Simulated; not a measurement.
## Dielectric function and optical constants of WC (Qusongite): ground state and bands

DFT, PBE, plane-wave PAW, default files, scalar-relativistic, ground state.

The self-consistent density comes first; it also tells whether there is a gap, which decides the occupations and the need for a Drude term.

Input file input.yaml:

```yaml
crystal:
  lattice:
    - [2.9065, 0.0, 0.0]
    - [-1.45325, 2.5171028361, 0.0]
    - [0.0, 0.0, 2.8366]
  atoms:
    - { symbol: W, position: [0.0, 0.0, 0.0] }
    - { symbol: C, position: [0.6666666667, 0.3333333333, 0.5] }
kpoints:
  mp_grid: { grid: [9, 9, 8] }
  band_path:
    path:
      - [[0.0, 0.0, 0.0], [0.5, 0.0, 0.0], [0.33333333, 0.33333333, 0.0], [0.0, 0.0, 0.0], [0.0, 0.0, 0.5], [0.5, 0.0, 0.5], [0.33333333, 0.33333333, 0.5], [0.0, 0.0, 0.5]]
      - [[0.5, 0.0, 0.5], [0.5, 0.0, 0.0]]
      - [[0.33333333, 0.33333333, 0.0], [0.33333333, 0.33333333, 0.5]]
    npoints: 6
scf:
  occupations: { method: fermi_dirac, width: 0.05 }
  n_extra_bands: 6
hamiltonian:
  xc: pbe
  pseudopotentials: { kind: paw }
output:
  forces: true
  stress: true
  populations: true
  write_bands: true
  write_density: true
  write_potential: true
  elf: true
  volumetric_format: npy
```

On the command line:

```
$ dft run input.yaml --threads 4 --pin off --max-ram 8192MiB --backend cpu --events-out ev --progress --plain --runs-dir out
```

**Question.** What does this run give for the electronic bands?

An even count of 18 valence electrons could fill 9 bands, but bands overlap in energy here, so the system is a metal.

ELF in the ac plane at fractional y = 0.000, with atoms of W within 0.2 Å of it. It is the smooth field of the valence electrons, not physical close to the nuclei.

Electrostatic potential energy in the ac plane at fractional y = 0.000, with atoms of W within 0.2 Å of it. With pseudopotentials it is smooth inside the atoms' cores, unlike the true potential.

This step gave:

| Item | Value |
| --- | --- |
| volume | 20.75 Å³ |
| gap on the path | 0 eV |

The electronic bands at the labelled points (eV, zero at the Fermi level; # counts the bands kept):

```
    point     #2     #3     #4     #5     #6    #7    #8    #9
        Γ  -4.31  -3.33  -3.33   0.08   3.24  3.24  5.62  5.62
  halfway  -5.51  -3.23  -2.32  -1.99   2.77  3.69  4.86  5.89
        M  -7.03  -3.62  -3.56  -0.47   2.35  4.55  4.88  6.86
  halfway  -6.85  -3.89  -3.53  -0.18   1.34  3.22  4.31  8.19
        K  -6.56  -4.55  -3.45   0.62   0.98  2.06  3.23  9.19
  halfway  -5.79  -3.07  -2.61  -1.87   2.28  3.25  4.92  6.69
        Γ  -4.31  -3.33  -3.33   0.08   3.24  3.24  5.62  5.62
  halfway  -5.62  -2.71  -2.71   0.64   0.64  0.95  5.95  5.95
        A  -8.63  -2.02  -2.02  -0.57  -0.57  3.66  4.53  4.53
  halfway  -7.04  -3.39  -3.12  -1.76   1.39  4.84  5.04  7.01
        L  -6.45  -4.32  -4.19   0.30   4.45  5.31  6.64  9.18
  halfway  -6.31  -5.91  -2.31  -0.40   4.91  5.98  6.40  9.71
        H  -7.21  -5.39  -1.61  -0.64   4.41  6.39  7.61  9.15
  halfway  -6.60  -4.58  -2.38  -2.02   2.26  4.99  5.09  7.72
        A  -8.63  -2.02  -2.02  -0.57  -0.57  3.66  4.53  4.53
jump to L  -6.45  -4.32  -4.19   0.30   4.45  5.31  6.64  9.18
  halfway  -7.20  -4.08  -2.97  -0.94   3.75  4.03  6.49  6.58
        M  -7.03  -3.62  -3.56  -0.47   2.35  4.55  4.88  6.86
jump to K  -6.56  -4.55  -3.45   0.62   0.98  2.06  3.23  9.19
  halfway  -6.04  -4.71  -4.41  -0.78   2.99  5.36  5.53  8.03
        H  -7.21  -5.39  -1.61  -0.64   4.41  6.39  7.61  9.15
```

The electronic bands as a text plot (rows in eV, shown from -8.0 to 8.0 only):

```
    7.7 |        *    *       *             *   *     *       ***
    7.0 | *   ***      ** *  *       *     *         **  **   *
    6.3 |*   *             ***         ********  **    **     ***
    5.7 |** *            **** **    * *   *    *        *    *
    5.0 | ***  ***    *****     *  * ******* ****  * *   **
    4.3 |  * ****    *   *       ****   **  *  * ******** * *  **
    3.7 | * **   ***      *      ***   *           ** ***  ** *
    3.0 |****     * *  *****    *     *                  *   *
    2.3 |    ****  ******   *  *                *         ***
    1.7 |        *    *      *       *
    1.0 |         ****        *                  **
    0.3 |*        * **     ****     *   **           *
   -0.3 | *    ***        *    *****   *  ***      ** *   ***   *
   -1.0 |    **       *            *  *      **    *   * *   ***
   -1.7 |  **          ***          **     ***** **     *       *
   -2.3 |   *          ***     ******     *    ******   *      *
   -3.0 |*****        *** *****     **           **    * *    *
   -3.7 | **  *********  **          **  *            *   **
   -4.3 |**       ****    ***          **       *    * ***  **
   -5.0 |  *             *   *           *                 * ***
   -5.7 |   *          **     *           ******            *   *
   -6.3 |    *     ****               *****     *    *     * **
   -7.0 |     *****            *     *     ****       *****    **
   -7.7 |                       *   *            **
         Γ     M   K       Γ     A      L   H      A|L   M|K    H
```

Values, 15 rows by 15 columns:
```
0.11 0.30 0.63 0.72 0.52 0.26 0.23 0.33 0.33 0.23 0.26 0.53 0.72 0.63 0.30
0.55 0.63 0.71 0.65 0.39 0.21 0.25 0.35 0.35 0.25 0.21 0.39 0.65 0.71 0.63
0.75 0.73 0.66 0.46 0.24 0.20 0.31 0.42 0.42 0.31 0.20 0.24 0.46 0.66 0.73
0.60 0.56 0.41 0.25 0.19 0.28 0.43 0.51 0.51 0.43 0.28 0.19 0.25 0.41 0.56
0.31 0.27 0.21 0.20 0.28 0.43 0.55 0.60 0.60 0.55 0.43 0.28 0.20 0.21 0.27
0.22 0.22 0.24 0.31 0.44 0.56 0.62 0.64 0.64 0.62 0.56 0.43 0.31 0.24 0.22
0.30 0.31 0.34 0.42 0.53 0.61 0.65 0.65 0.65 0.65 0.61 0.53 0.42 0.34 0.31
0.30 0.31 0.34 0.42 0.53 0.61 0.65 0.65 0.65 0.65 0.61 0.53 0.42 0.34 0.31
0.22 0.22 0.24 0.31 0.44 0.56 0.62 0.64 0.64 0.62 0.56 0.43 0.31 0.24 0.22
0.31 0.27 0.21 0.20 0.28 0.43 0.55 0.60 0.60 0.55 0.43 0.28 0.20 0.21 0.27
0.60 0.56 0.41 0.25 0.19 0.28 0.43 0.51 0.51 0.43 0.28 0.19 0.25 0.41 0.56
0.75 0.73 0.66 0.46 0.24 0.20 0.31 0.42 0.42 0.31 0.20 0.24 0.46 0.66 0.73
0.55 0.63 0.71 0.65 0.39 0.21 0.25 0.35 0.35 0.25 0.21 0.39 0.65 0.71 0.63
0.11 0.30 0.63 0.72 0.52 0.26 0.23 0.33 0.33 0.23 0.26 0.53 0.72 0.63 0.30
0.00 0.13 0.55 0.73 0.57 0.28 0.23 0.33 0.33 0.23 0.28 0.57 0.73 0.56 0.13
```

Values in eV, 15 rows by 15 columns:
```
-51 -51 -44 -31 -13   5  15  18  18  15   5 -13 -31 -44 -51
-46 -44 -36 -24  -7   8  16  19  19  16   8  -7 -24 -36 -44
-34 -32 -24 -12   2  13  17  20  20  17  13   3 -12 -24 -32
-18 -15  -8   2  11  16  19  20  20  19  16  11   2  -8 -15
  1   3   7  12  16  18  19  20  20  19  18  16  12   7   3
 13  13  15  17  19  19  19  19  19  19  19  19  17  15  13
 17  17  18  19  20  20  19  18  18  19  19  20  19  18  17
 17  17  18  19  20  20  19  18  18  19  19  20  19  18  17
 13  13  15  17  19  19  19  19  19  19  19  19  17  15  13
  1   3   7  12  16  18  19  20  20  19  18  16  12   7   3
-18 -15  -8   2  11  16  19  20  20  19  16  11   2  -8 -15
-34 -32 -24 -12   2  13  17  20  20  17  13   3 -12 -24 -32
-46 -44 -36 -24  -7   8  16  19  19  16   8  -7 -24 -36 -44
-51 -51 -44 -31 -13   5  15  18  18  15   5 -13 -31 -44 -51
-51 -51 -46 -33 -16   3  14  18  18  14   3 -16 -33 -46 -51
```

Measured cost of this study's runs, whether or not they are used above (PBE, WC, 2 atoms, cutoff 420 eV), all on 4 threads of AMD EPYC 9R45 (Zen 5), shared host:

| run | k-mesh | dense mesh | wall time |
| --- | --- | --- | --- |
| SCF and bands | 9×9×8 | – | 0.43 s |
| SCF and optical response | 12×12×10 | 18×18×16 | 27 s |

[Logs are printed without paths, hosts, clocks, repeated set-up lines and the standing remarks that a program may print on its own settings, such as how far it seeks lower states.]

[Hosts, paths, dates, database ids (printed as entryN), source tags and the programs' standing remarks are cut or masked in the printed files.]
